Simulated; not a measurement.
**Br_S in Al2HgS4 (I-4), charge −1**

Aim: the structure, spin and electronic states of Br_S in Al2HgS4 (I-4) with charge −1. The model is a cell of 56 host atoms with 1 S taken out and 1 Br put in.

Calculated with an electronic-structure code; plane-wave PAW DFT, PBEsol; relaxation and single points of a defect supercell at fixed charge in a uniform background.

## Step 1: Starting point

The cell holds 56 atoms: 16 Al, 8 Hg, 31 S and 1 Br. Its edges and angles: a = 12.839 Å, b = 12.839 Å, c = 12.839 Å, α = 129.2°, β = 129.2°, γ = 74.7°. It derives from Al2HgS4 (space group I-4). Nearest the centre at fractional (0.567, 0.296, 0.501): Br39 at 0.00 Å, Al36 at 2.26 Å, Al37 at 2.27 Å, Hg52 at 2.54 Å, S33 at 3.56 Å, S41 at 3.59 Å, S14 at 3.59 Å, S6 at 3.60 Å. The cell carries charge −1.

Known beforehand: the electronic dielectric constant, (6.12, 6.12, 5.71), and the static one, (10.48, 10.48, 9.47), computed on the host (DFPT, PBEsol).

The cell's shortest repeat is 11.0 Å.

## Step 2: Relaxing the atoms, PBEsol

Each atom starts 0.03 Å or so off its site in a random direction. Forces are taken at the zone centre alone. The cell holds 1 electron more than the neutral one, with a uniform background that keeps it neutral on the whole.

qm1.relax/input.yaml

```yaml
crystal:
  lattice:
    - [-5.50830388, 5.50830388, 10.20565137]
    - [5.50830388, -5.50830388, 10.20565137]
    - [5.50830388, 5.50830388, -10.20565137]
  atoms:
    - { symbol: Al, position: [0.125, 0.375, 0.25] }
    - { symbol: Al, position: [0.25, 0.25, 0.0] }
    - { symbol: Hg, position: [0.0, 0.0, 0.0] }
    - { symbol: S, position: [0.06738923, 0.29578244, 0.00051795] }
    - { symbol: S, position: [0.29526449, 0.06687128, 0.49948205] }
    - { symbol: S, position: [0.20421756, 0.20473551, 0.27160679] }
    - { symbol: S, position: [0.43312872, 0.43261077, 0.22839321] }
    - { symbol: Al, position: [0.125, 0.375, 0.75] }
    - { symbol: Al, position: [0.25, 0.25, 0.5] }
    - { symbol: Hg, position: [0.0, 0.0, 0.5] }
    - { symbol: S, position: [0.06738923, 0.29578244, 0.50051795] }
    - { symbol: S, position: [0.29526449, 0.06687128, 0.99948205] }
    - { symbol: S, position: [0.20421756, 0.20473551, 0.77160679] }
    - { symbol: S, position: [0.43312872, 0.43261077, 0.72839321] }
    - { symbol: Al, position: [0.125, 0.875, 0.25] }
    - { symbol: Al, position: [0.25, 0.75, 0.0] }
    - { symbol: Hg, position: [0.0, 0.5, 0.0] }
    - { symbol: S, position: [0.06738923, 0.79578244, 0.00051795] }
    - { symbol: S, position: [0.29526449, 0.56687128, 0.49948205] }
    - { symbol: S, position: [0.20421756, 0.70473551, 0.27160679] }
    - { symbol: S, position: [0.43312872, 0.93261077, 0.22839321] }
    - { symbol: Al, position: [0.125, 0.875, 0.75] }
    - { symbol: Al, position: [0.25, 0.75, 0.5] }
    - { symbol: Hg, position: [0.0, 0.5, 0.5] }
    - { symbol: S, position: [0.06738923, 0.79578244, 0.50051795] }
    - { symbol: S, position: [0.29526449, 0.56687128, 0.99948205] }
    - { symbol: S, position: [0.20421756, 0.70473551, 0.77160679] }
    - { symbol: S, position: [0.43312872, 0.93261077, 0.72839321] }
    - { symbol: Al, position: [0.625, 0.375, 0.25] }
    - { symbol: Al, position: [0.75, 0.25, 0.0] }
    - { symbol: Hg, position: [0.5, 0.0, 0.0] }
    - { symbol: S, position: [0.56738923, 0.29578244, 0.00051795] }
    - { symbol: S, position: [0.79526449, 0.06687128, 0.49948205] }
    - { symbol: S, position: [0.70421756, 0.20473551, 0.27160679] }
    - { symbol: S, position: [0.93312872, 0.43261077, 0.22839321] }
    - { symbol: Al, position: [0.625, 0.375, 0.75] }
    - { symbol: Al, position: [0.75, 0.25, 0.5] }
    - { symbol: Hg, position: [0.5, 0.0, 0.5] }
    - { symbol: Br, position: [0.56738923, 0.29578244, 0.50051795] }
    - { symbol: S, position: [0.79526449, 0.06687128, 0.99948205] }
    - { symbol: S, position: [0.70421756, 0.20473551, 0.77160679] }
    - { symbol: S, position: [0.93312872, 0.43261077, 0.72839321] }
    - { symbol: Al, position: [0.625, 0.875, 0.25] }
    - { symbol: Al, position: [0.75, 0.75, 0.0] }
    - { symbol: Hg, position: [0.5, 0.5, 0.0] }
    - { symbol: S, position: [0.56738923, 0.79578244, 0.00051795] }
    - { symbol: S, position: [0.79526449, 0.56687128, 0.49948205] }
    - { symbol: S, position: [0.70421756, 0.70473551, 0.27160679] }
    - { symbol: S, position: [0.93312872, 0.93261077, 0.22839321] }
    - { symbol: Al, position: [0.625, 0.875, 0.75] }
    - { symbol: Al, position: [0.75, 0.75, 0.5] }
    - { symbol: Hg, position: [0.5, 0.5, 0.5] }
    - { symbol: S, position: [0.56738923, 0.79578244, 0.50051795] }
    - { symbol: S, position: [0.79526449, 0.56687128, 0.99948205] }
    - { symbol: S, position: [0.70421756, 0.70473551, 0.77160679] }
    - { symbol: S, position: [0.93312872, 0.93261077, 0.72839321] }
  host:
    repeats: [2, 2, 2]
    atoms:
      - { symbol: Al, position: [0.25, 0.75, 0.5] }
      - { symbol: Al, position: [0.5, 0.5, 0.0] }
      - { symbol: Hg, position: [0.0, 0.0, 0.0] }
      - { symbol: S, position: [0.13477846, 0.59156487, 0.00103589] }
      - { symbol: S, position: [0.59052898, 0.13374256, 0.99896411] }
      - { symbol: S, position: [0.40843513, 0.40947102, 0.54321358] }
      - { symbol: S, position: [0.86625744, 0.86522154, 0.45678642] }
total_charge: -1
basis:
  ecutwfc: 420
  xc_grid: 2
hamiltonian:
  xc: pbesol
kpoints:
  mp_grid: { grid: [1, 1, 1] }
scf:
  occupations: { method: fixed }
  max_iter: 60
output:
  forces: true
  charged_corrections:
    epsilon: [6.12, 6.12, 5.71]
    static_epsilon: [10.48, 10.48, 9.47]
    defect_position: [0.572681, 0.29873, 0.506774]
relax:
  f_tol: 0.02
  max_steps: 80
  random_displacement: { amplitude: 0.03, seed: 9628 }
checkpoint:
  write: "../qm1.relax.run"
  compress: false
  write_wavefunctions: true
  write_every: 100000
```

On the command line:

```console
dft run input.yaml --threads 4 --pin off --max-ram 6594MiB --backend cpu --events-out ev --progress --plain --runs-dir out
```

Numbers of over 12 decimals in the logs are rounded to 6 here.

What it wrote:

```text
[... repeated set-up lines and file paths are left out, and long positions are rounded to six places ...]
Engine: dft, x86_64-unknown-linux-gnu
Pseudopotentials: kind: paw
Pseudopotential: Al, paw, valence charge 3, recommended cutoff 420 eV (normal), Al.paw
Pseudopotential: Hg, paw, valence charge 20, recommended cutoff 420 eV (normal), Hg.paw
Pseudopotential: S, paw, valence charge 6, recommended cutoff 420 eV (normal), S.paw
Pseudopotential: Br, paw, valence charge 7, recommended cutoff 420 eV (normal), Br.paw
Functional definition: PBEsol
  exchange = pbesol_x
  correlation = pbesol_c
Crystal: 56 atoms, lattice volume = 1238.615 Å³
Basis set: ecut = 420 eV, 24211 PW (Γ), exchange–correlation on 180×180×180 points (8 copies of the dense FFT grid, shifted against one another)
Bands: 257, of which v1, the nominal top of the filled ones, is band 201 counted from 1 (200 counted from 0)
Symmetry: 1 space group operations
k-points: 1
Non-local potential: Al, projectors of the file, l = 0: 2, l = 1: 2, l = 2: 1
Non-local potential: Hg, projectors of the file, l = 0: 3, l = 1: 2, l = 2: 2, l = 3: 1
Non-local potential: S, projectors of the file, l = 0: 2, l = 1: 2, l = 2: 2
Non-local potential: Br, projectors of the file, l = 0: 2, l = 1: 2, l = 2: 2
PAW form: soft (Blöchl's): semilocal exchange-correlation on the pseudo side does not see the compensation charge
PAW frozen core: Al, regenerated for the run's functional, and the local potential with it (the file was generated under x = pbe(κ = 0.804, μ = 0.219515), c = pbe(β = 0.066725))
PAW frozen core: Hg, regenerated for the run's functional, and the local potential with it (the file was generated under x = pbe(κ = 0.804, μ = 0.219515), c = pbe(β = 0.066725))
PAW frozen core: S, regenerated for the run's functional, and the local potential with it (the file was generated under x = pbe(κ = 0.804, μ = 0.219515), c = pbe(β = 0.066725))
PAW frozen core: Br, regenerated for the run's functional, and the local potential with it (the file was generated under x = pbe(κ = 0.804, μ = 0.219515), c = pbe(β = 0.066725))
PAW one-centre angular grid: Al, 110 points (default); XC on 64 Gauss nodes
PAW one-centre angular grid: Hg, 590 points (default); XC on 64 Gauss nodes
PAW one-centre angular grid: S, 110 points (default); XC on 64 Gauss nodes
PAW one-centre angular grid: Br, 110 points (default); XC on 64 Gauss nodes
Initial density: superposition of atomic densities (neutral atoms scaled as one to the charged cell's electrons: chi_scale 0, normalization atom), corrected by the library's trained network
Initial wavefunctions: pseudopotential atomic-orbital guess
Functional: x = pbesol(κ = 0.804, μ = 0.123457), c = pbesol(β = 0.046)
SCF iter   1: F=—  HF=-147941.932331 eV  |F-HF|=—  |Δ(HF+E_count)|=         —  Δρ=7.76e-3  dr2=1.03e0  ethr=1.77e-3  ⟨swp⟩=7.0  Hψ=813  notcnv=0  defer=53
preconditioner: auto → Resta (q_TF=auto, 2.262 Å⁻¹)  ε∞=4.8  [insulator: Δε(μ)=0.497 eV  Ē_g=9.961 eV  n_scr=250 (ndim 8)  ℏωp=19.4 eV  f_vac=0.001  ε∞_Penn≈4.8]
SCF iter   2: F=—  HF=-147941.638870 eV  |F-HF|=—  |Δ(HF+E_count)|=   2.93e-1  Δρ=2.24e-3  dr2=9.77e-2  ethr=2.55e-4  ⟨swp⟩=3.0  Hψ=408  notcnv=0  defer=54
SCF iter   3: F=—  HF=-147941.622119 eV  |F-HF|=—  |Δ(HF+E_count)|=   1.68e-2  Δρ=8.90e-4  dr2=1.31e-2  ethr=2.43e-5  ⟨swp⟩=3.0  Hψ=379  notcnv=0  defer=54
SCF iter   4: F=—  HF=-147941.623217 eV  |F-HF|=—  |Δ(HF+E_count)|=   1.10e-3  Δρ=2.23e-4  dr2=9.82e-4  ethr=3.26e-6  ⟨swp⟩=3.0  Hψ=402  notcnv=0  defer=54
SCF iter   5: F=—  HF=-147941.624831 eV  |F-HF|=—  |Δ(HF+E_count)|=   1.61e-3  Δρ=7.57e-5  dr2=1.11e-4  ethr=2.44e-7  ⟨swp⟩=2.0  Hψ=394  notcnv=0  defer=54
SCF iter   6: F=—  HF=-147941.624887 eV  |F-HF|=—  |Δ(HF+E_count)|=   5.66e-5  Δρ=3.35e-5  dr2=2.09e-5  ethr=2.77e-8  ⟨swp⟩=2.0  Hψ=400  notcnv=0  defer=54
SCF iter   7: F=-147941.624891 eV  HF=-147941.624890 eV  |F-HF|=3.72e-7  |Δ(HF+E_count)|=   2.93e-6  Δρ=5.85e-6  dr2=5.86e-7  ethr=2.49e-9  ⟨swp⟩=4.0  Hψ=814  notcnv=0
SCF 1 converged in 7 iterations: F = -147941.624891 eV  dr2 = 5.86e-7
  greatest PAW one-centre occupation: 1.000 electrons in one spin orbital (limit 2), on the Hg atom at site 51 (counted from 0), in its partial waves of l = 0
relax step   1: F+E_penalty+E_count = -147941.62489062 eV  Δ(F+E_penalty+E_count) = +0.000e0 eV  max|allowed force component| = 1.854e0 eV/Å  Δτ_max = 0.0000 Å  (7 SCF iters, dr2 threshold 1.00e-5 eV, accepted)
[... the SCF cycles and remarks between the steps are left out from here to the last step ...]
relax step   2: F+E_penalty+E_count = -147942.65461434 eV  Δ(F+E_penalty+E_count) = -1.030e0 eV  max|allowed force component| = 7.094e-1 eV/Å  Δτ_max = 0.1970 Å  (5 SCF iters, dr2 threshold 1.00e-4 eV, accepted)
relax step   3: F+E_penalty+E_count = -147942.83642115 eV  Δ(F+E_penalty+E_count) = -1.818e-1 eV  max|allowed force component| = 1.371e-1 eV/Å  Δτ_max = 0.1717 Å  (5 SCF iters, dr2 threshold 3.15e-5 eV, accepted)
relax step   4: F+E_penalty+E_count = -147942.85941232 eV  Δ(F+E_penalty+E_count) = -2.299e-2 eV  max|allowed force component| = 6.720e-2 eV/Å  Δτ_max = 0.0922 Å  (6 SCF iters, dr2 threshold 1.17e-6 eV, accepted)
relax step   5: F+E_penalty+E_count = -147942.82403977 eV  Δ(F+E_penalty+E_count) = +3.537e-2 eV  max|allowed force component| = 1.191e-1 eV/Å  Δτ_max = 0.1756 Å  (8 SCF iters, rejected (line search))
relax step   6: F+E_penalty+E_count = -147942.86970424 eV  Δ(F+E_penalty+E_count) = -1.029e-2 eV  max|allowed force component| = 3.257e-2 eV/Å  Δτ_max = 0.0878 Å  (8 SCF iters, accepted)
relax step   7: F+E_penalty+E_count = -147942.86780526 eV  Δ(F+E_penalty+E_count) = +1.899e-3 eV  max|allowed force component| = 7.207e-2 eV/Å  Δτ_max = 0.1000 Å  (7 SCF iters, rejected (line search))
relax step   8: F+E_penalty+E_count = -147942.87354250 eV  Δ(F+E_penalty+E_count) = -3.838e-3 eV  max|allowed force component| = 1.034e-2 eV/Å  Δτ_max = 0.0491 Å  (7 SCF iters, accepted)
SCF iter   1: F=—  HF=-147942.874000 eV  |F-HF|=—  |Δ(HF+E_count)|=         —  Δρ=7.85e-4  dr2=4.43e-3  ethr=1.16e-5  ⟨swp⟩=6.0  Hψ=603  notcnv=0  defer=54
SCF iter   2: F=—  HF=-147942.873253 eV  |F-HF|=—  |Δ(HF+E_count)|=   7.46e-4  Δρ=4.13e-4  dr2=1.01e-3  ethr=1.10e-6  ⟨swp⟩=2.0  Hψ=288  notcnv=0  defer=54
SCF iter   3: F=—  HF=-147942.873093 eV  |F-HF|=—  |Δ(HF+E_count)|=   1.61e-4  Δρ=6.11e-5  dr2=4.39e-5  ethr=2.51e-7  ⟨swp⟩=3.0  Hψ=343  notcnv=0  defer=53
SCF iter   4: F=—  HF=-147942.874406 eV  |F-HF|=—  |Δ(HF+E_count)|=   1.31e-3  Δρ=1.54e-5  dr2=4.26e-6  ethr=1.09e-8  ⟨swp⟩=2.0  Hψ=398  notcnv=0  defer=52
SCF iter   5: F=—  HF=-147942.874406 eV  |F-HF|=—  |Δ(HF+E_count)|=   3.12e-7  Δρ=5.35e-6  dr2=4.71e-7  ethr=1.06e-9  ⟨swp⟩=2.0  Hψ=398  notcnv=0  defer=52
SCF iter   6: F=-147942.874406 eV  HF=-147942.874406 eV  |F-HF|=1.39e-8  |Δ(HF+E_count)|=   1.74e-7  Δρ=1.85e-6  dr2=7.68e-8  ethr=2.49e-11  ⟨swp⟩=4.0  Hψ=831  notcnv=0
SCF 9 converged in 6 iterations: F = -147942.874406 eV  dr2 = 7.68e-8
relax step   9: F+E_penalty+E_count = -147942.87440609 eV  Δ(F+E_penalty+E_count) = -8.636e-4 eV  max|allowed force component| = 8.605e-3 eV/Å  Δτ_max = 0.0478 Å  (6 SCF iters, accepted)
NSCF: frozen V_eff on 1 k-points
the band table was solved once a step of the walk had ended and its energy, with any forces and stress, was formed, with the checks that follow a solve (1193 applications of the Hamiltonian). They found nothing against the state; [...]
SCF converged after 6 iterations
Free energy (F): -147942.874406 eV
Harris-Foulkes:  -147942.874406 eV  (|F-HF|=1.39e-8)
Internal energy: -147942.874406 eV  (E = F + TS)
E sigma→0 (E₀):  -147942.874406 eV
Fermi energy:    7.091533 eV
--- Per-component energies (eV) ---
  E_band       = -4392.278302
  E_kinetic    = 8670.924126
  E_local      = -36749.824207  (includes V_loc(G=0)·N_el)
  E_nonlocal   = 1740.263313
  E_hartree    = 15549.288400
  E_xc         = -5634.414149
  E_vxc        = -5386.767154  (∫ρ·V_xc dr)
  E_paw        = -105992.792686  (= ΣΔE_a)
  E_vpaw       = -3765.457208  (= ΣTr[D̂ρ^β])
  E_aug_tail   = 0.007249  (compensation charges beyond the density's cutoff)
  E_ewald      = -25531.274586
  E_core_change = 4.948133  (= ΣΔE_core)
  E_smearing   = -0.000000  (= −TS)
  E_closure    = -0.000000  (closes the sum)
  E_deformation_potential = -12.102654  (in the stress; not in F)
  Σ components = -147942.874406   (vs F -147942.874406, Δ=0.00e0)
--- Forces (eV/Å), atoms counted from 1 ---
  atom   1  Al     0.00575853     0.00634707     0.00537451
  atom   2  Al    -0.00185396     0.00410919     0.00520416
  [... 3 atoms left out ...]
  atom   6  S     -0.00020529    -0.00142516    -0.00351195
  [... 7 atoms left out ...]
  atom  14  S      0.00400630    -0.00108019    -0.00211761
  [... 6 atoms left out ...]
  atom  21  S     -0.00386411     0.00125800     0.00163484
  [... 11 atoms left out ...]
  atom  33  S     -0.00345340     0.00162370    -0.00216492
  [... 2 atoms left out ...]
  atom  36  Al    -0.00382895    -0.00026142    -0.00146979
  atom  37  Al     0.00242558    -0.00267723     0.00189637
  [... 1 atom left out ...]
  atom  39  Br     0.00013297     0.00463768    -0.00138993
  [... 1 atom left out ...]
  atom  41  S     -0.00860586    -0.00276360     0.00196403
  atom  42  S      0.00058108     0.00254725    -0.00047461
  [... 9 atoms left out ...]
  atom  52  Hg    -0.00836708    -0.00264955     0.00174150
  [... 4 atoms left out ...]
  max |Σ_I F_I| component: 4.15e-5 eV/Å
--- Charged-cell corrections in eV (Makov–Payne, q = -1.000 e, ε = [10.480, 10.480, 9.470]) ---
  F (periodic)     = -147942.874406  (uncorrected; the corrections below are reported, never added to it)
  E_corr1          = +0.189999  (monopole, q²α_M/2ε̄L, of the cell on which ε is isotropic)
  F Makov-Payne    = -147942.684407  (F + E_corr1; no measured alignment; for a localised charge, not one spread in a band: unchecked)
  no potential alignment in this run, which stands beside a crystal: run the host's input off dft write-host-input, and read the two finished runs by dft place-levels (neither reads a slab, a wire or a sheet, whose cell leaves a vacuum)
--- Band table (eV) ---
  k-point 0: bands = ["-108.5449", "-108.4128", "-108.4120", "-108.4078", [... 249 left out ...] "11.5733", "11.5888", "11.6331", "11.6748"]
--- Relaxed structure (9 steps of the walk, 7 accepted, 0 SCFs on fresh bases) ---
  F+E_penalty+E_count = -147942.87440609 eV   max|allowed force component| = 8.605e-3 eV/Å
  atoms:
    - { symbol: Al, position: [0.124897, 0.374738, 0.250204] }
    - { symbol: Al, position: [0.246348, 0.243823, -0.007283] }
    [... 3 atoms left out ...]
    - { symbol: S, position: [0.206421, 0.206266, 0.274235] }
    [... 7 atoms left out ...]
    - { symbol: S, position: [0.429763, 0.432909, 0.726335] }
    [... 6 atoms left out ...]
    - { symbol: S, position: [0.432901, 0.932647, 0.227498] }
    [... 11 atoms left out ...]
    - { symbol: S, position: [0.795028, 0.064734, 0.500562] }
    [... 2 atoms left out ...]
    - { symbol: Al, position: [0.626905, 0.380481, 0.770629] }
    - { symbol: Al, position: [0.766080, 0.240621, 0.495173] }
    [... 1 atom left out ...]
    - { symbol: Br, position: [0.570985, 0.303793, 0.504659] }
    [... 1 atom left out ...]
    - { symbol: S, position: [0.704013, 0.202894, 0.769017] }
    - { symbol: S, position: [0.934542, 0.431501, 0.727202] }
    [... 9 atoms left out ...]
    - { symbol: Hg, position: [0.485178, 0.543135, 0.489573] }
    [... 4 atoms left out ...]
```

The job ended after 23 s (4 threads of AMD EPYC 9R45, shared host; peak memory 1.6 GiB).

Step by step:

```
step  energy less that of the first step (eV)  largest force component (eV/Å)
   1                                   0.0000                          1.8539
   2                                  -1.0297                          0.7094
   3                                  -1.2115                          0.1371
   4                                  -1.2345                          0.0672
   5                                  -1.1991                          0.1191
   6                                  -1.2448                          0.0326
   7                                  -1.2429                          0.0721
   8                                  -1.2487                          0.0103
   9                                  -1.2495                          0.0086
```

Relaxation steps 5, 7 were tried and not accepted.

The atoms that moved most (Å, from the sites as typed, ahead of the random displacement, the mean shift of all atoms taken out):

```
atom      dx      dy      dz  length
Hg52   0.266  -0.377   0.396   0.608
Al37  -0.163   0.113   0.118   0.231
Al36   0.137   0.093  -0.134   0.214
  S7  -0.140  -0.054   0.062   0.162
Br39   0.051  -0.002   0.077   0.092
Hg31  -0.031  -0.038  -0.070   0.085
 S34  -0.080  -0.011   0.010   0.081
Al29  -0.063   0.023   0.035   0.075
```

The largest force component ends at 0.0086 eV/Å, within the tolerance of 0.02 eV/Å. The energy fell by 1.25 eV, counted from the randomly displaced start.

Neighbours of Br39 at the end:

| atom | distance (Å) |
| --- | --- |
| Al37 | 2.477 |
| Al36 | 2.484 |
| Hg52 | 3.064 |
| S33 | 3.609 |
| S14 | 3.621 |
| S6 | 3.625 |
| S41 | 3.630 |
| S21 | 3.683 |
| S42 | 3.729 |

(Continued in part 2 of 2.)

[Logs are printed without paths, hosts, clocks, repeated set-up lines and the standing remarks that a program may print on its own settings, such as how far it seeks lower states.]

[Hosts, paths, dates, database ids (printed as entryN), source tags and the programs' standing remarks are cut or masked in the printed files.]

[A defect's name tells the site on which it was built; relaxed atoms can leave that site.]

[For some hosts the program warned that the k-mesh of the response run may be too coarse for force constants and the static dielectric constant; such warnings are not shown here.]
